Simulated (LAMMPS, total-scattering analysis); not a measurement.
# Bridging oxygens and Qⁿ classes in a sodium calcium aluminosilicate glass, counted from composition

## What is wanted

The group needs the network connectivity of the glass 48 SiO₂ – 20 Al₂O₃ – 9 CaO – 24 Na₂O (mol %; rounded, so the figures do not add exactly to 100). Non-bridging oxygens are the places where the network is cut, and they bear on viscosity, ion transport and corrosion. The questions are how many there are, how they are spread over the tetrahedra, and whether a melt-quench simulation supports a count made from composition alone.

| quantity | symbol | value | unit | origin |
| --- | --- | --- | --- | --- |
| atoms of Si in the cell | $N_{Si}$ | 130 | – | from the composition of the simulated cell |
| atoms of Al in the cell | $N_{Al}$ | 108 | – | from the composition of the simulated cell |
| atoms of O in the cell | $N_{O}$ | 510 | – | from the composition of the simulated cell |
| share of free oxygens | $f_0$ | 0 | % | computed [1] |
| share of oxygens with three formers | $f_3$ | 7.3 | % | computed [1] |

[1] Computed: LAMMPS, classical molecular dynamics, Buckingham and Coulomb pair potential of Guillot and Sator (Geochim. Cosmochim. Acta 71, 1249 (2007)) with the boron terms of Wang et al. (J and co-workers, 2018).

The simulation is classical molecular dynamics with a fitted pair potential. The boron terms named with it have no effect in this boron-free glass.

## The model

Silicon and aluminium are both taken as network formers, each bound to four oxygens. With $T$ formers there are $4T$ former–oxygen bonds. Every oxygen is assumed to bind either two formers (bridging) or one (non-bridging), so

$$N_{BO}+N_{NBO}=N_O,\qquad 2N_{BO}+N_{NBO}=4T.$$

Twice the first equation less the second gives

$$N_{NBO}=2N_O-4T.$$

Each non-bridging oxygen takes one bridge from one tetrahedron, hence

$$\bar n=4-\frac{N_{NBO}}{T}.$$

The formula contains the charge balance. A unit of SiO₂ adds $2\times2-4=0$ non-bridging oxygens, a unit of CaO or Na₂O adds 2, and a unit of Al₂O₃ adds $2\times3-4\times2=-2$. Only the modifier oxide in excess of alumina cuts the network.

The mean does not fix the spread over classes $Q^n$, where $n$ is the number of bridges on a tetrahedron. Two limiting assumptions are used.

**Random corners.** If each corner bridges independently with probability $p$,

$$Q^n=\binom4n p^n(1-p)^{4-n},\qquad \sum_{n=0}^4 nQ^n=4p\sum_{m=0}^{3}\binom3m p^m(1-p)^{3-m}=4p,$$

so $p=\bar n/4$ and $Q^4=p^4$.

**Two classes.** If non-bridging oxygens avoid sharing a tetrahedron, only $Q^3$ and $Q^4$ occur for $3\le\bar n\le4$. From $Q^3+Q^4=1$ and $3Q^3+4Q^4=\bar n$ follows $Q^4=\bar n-3$.

## Working

The number of formers is

$$T=N_{Si}+N_{Al}=130+108=238.$$

The non-bridging oxygens and their share are

$$N_{NBO}=2\times510-4\times238=68,\qquad f_{NBO}=\frac{68}{510}=13.3\,\%.$$

The other $510-68=442$ oxygens bridge. For the tetrahedra,

$$\frac{N_{NBO}}{T}=\frac{68}{238}=0.286,\qquad \bar n=4-0.286=3.71,$$

$$p=\frac{3.71}{4}=0.927\quad(\text{cut from }0.9275).$$

The two assumptions give

$$Q^4_{rand}=0.927^4=73.8\,\%,\qquad Q^4_{bin}=3.71-3=71.0\,\%.$$

### Rigidity

An atom with $r$ bonds has $r/2$ stretching constraints, since each bond is shared, and $2r-3$ angular ones if $r\ge2$. A singly bonded atom has no angle of its own and counts ½. A former therefore counts 7 and a bridging oxygen 2:

$$n_c=\frac{7\times238+2\times442+68/2}{238+510}=3.45.$$

This exceeds the rigidity threshold of 3, the number of degrees of freedom of an atom. The verdict depends on the angle at the bridging oxygen, which is soft in silicates. Freeing it removes one constraint from each of the 442 bridges, about 0.6 an atom, and puts the network slightly below the threshold. Constraints from the modifier ions are left out.

### Oxygens with three formers

Oxygens by number of formers bound, simulated glass (computed: LAMMPS, classical molecular dynamics, Buckingham and Coulomb pair potential of Guillot and Sator (Geochim. Cosmochim. Acta 71, 1249 (2007)) with the boron terms of Wang et al. (J and co-workers, 2018)):

| formers bound | share (%) |
| --- | --- |
| 0 | 0 |
| 1 | 20.2 |
| 2 | 72.5 |
| 3 or more | 7.30 |

The simulated glass has no free oxygens, but it does have triclusters, oxygens bound to three formers. With $N_k$ oxygens bound to $k$ formers,

$$N_0+N_1+N_2+N_3=N_O,\qquad N_1+2N_2+3N_3=4T.$$

Eliminating $N_2$ gives

$$N_1+2N_0-N_3=2N_O-4T.$$

Divided by $N_O$, this corrects the non-bridging share to

$$f_1'=f_{NBO}-2f_0+f_3=13.3-2\times0+7.3=20.6\,\%.$$

Each tricluster thus comes with one extra non-bridging oxygen, and the pair replaces two ordinary bridges.

Qⁿ classes over all tetrahedra, simulated glass (computed: LAMMPS, classical molecular dynamics, Buckingham and Coulomb pair potential of Guillot and Sator (Geochim. Cosmochim. Acta 71, 1249 (2007)) with the boron terms of Wang et al. (J and co-workers, 2018)):

| n | share (%) |
| --- | --- |
| 0 | 0 |
| 1 | 0 |
| 2 | 5.62 |
| 3 | 32.3 |
| 4 | 62.1 |

| quantity | by hand | reference | unit | hand value less reference |
| --- | --- | --- | --- | --- |
| share of non-bridging oxygens | 13.3 | 20.2 (a) | % | −6.90 |
| the same with free oxygens and triclusters counted | 20.6 | 20.2 (a) | % | +0.40 |
| mean number of bridges | 3.71 | 3.56 (a) | – | +0.15 |
| share of Q4, random model | 73.8 | 62.1 (a) | % | +11.7 |
| share of Q4, two-class model | 71.0 | 62.1 (a) | % | +8.90 |

(a) Full calculation, as in [1].

## What the comparison shows

The simple count puts the non-bridging share 6.90 percentage points too low, and triclusters account for the miss. The corrected value is not an independent prediction, because it takes the tricluster share from the same simulation. Its closeness shows that the formers have four oxygens on average; the remaining 0.40 points amount to about two surplus bonds in the whole cell.

The miss in $\bar n$ has the same origin. There are about 2.1 oxygens to a tetrahedron, so a non-bridging share about 7 percentage points higher removes about 0.15 bridges from each.

For $Q^4$ the two-class model comes closer, but through cancelling errors. Its slope with $\bar n$ is 1, so the simulated mean would lower it by about 15 points, to some 6 points below the simulation. The random model, given the simulated mean, yields $(3.56/4)^4\approx63\,\%$, within about a point of the simulation, so nearly all of its miss comes from the mean. The simulated $Q^2$ share of 5.62 %, about 13 tetrahedra, also contradicts the two-class model, which allows none. The overall spread is therefore close to random once the mean is right. The corners are not all alike, however: in the full calculation a silicon tetrahedron carries on average roughly three times as many non-bridging oxygens as an aluminium one.

## Answer and doubt

Composition alone allows 442 of 510 oxygens to bridge, with 3.71 bridges a tetrahedron and somewhat over 70 % of tetrahedra in $Q^4$. The simulation supports the fourfold coordination behind the bond balance but not the assumption that no oxygen binds three formers; it gives 3.56 bridges and 62.1 % $Q^4$.

For the real glass, 13.3 % is a lower limit on the non-bridging share if free oxygens are absent and the formers average no more than four neighbours. The simulated 20.2 % may be too high: simulated quenches are many orders of magnitude faster than laboratory cooling and can freeze in triclusters, and the distance cutoffs also affect their number. That the real value lies between the two is a conjecture.

Oxygen-17 NMR would test the non-bridging share, and aluminium-27 NMR the fourfold coordination. Slower quenches of larger cells, followed by relaxation with an electronic-structure method, would test the triclusters.

## Range of validity

The count suits glasses near ambient pressure with four-coordinated formers and $2T\le N_O\le4T$. Below $N_O=2T$, where alumina exceeds the modifier oxides, it gives a negative number of non-bridging oxygens; triclusters or higher-coordinated aluminium must then take up the bonds. Above $N_O=4T$ free oxygens are unavoidable. In hot melts and under high pressure, changes of coordination and triclusters become more important, and the bond balance must use the actual coordination numbers.

Measured cost of a run of the study that this comes from (LAMMPS, dynamics of 37151 steps in all, Na64Ca12Al54Si65O255, 900 atoms): 2.7 min on 1 thread of Arm Neoverse V1, shared host.
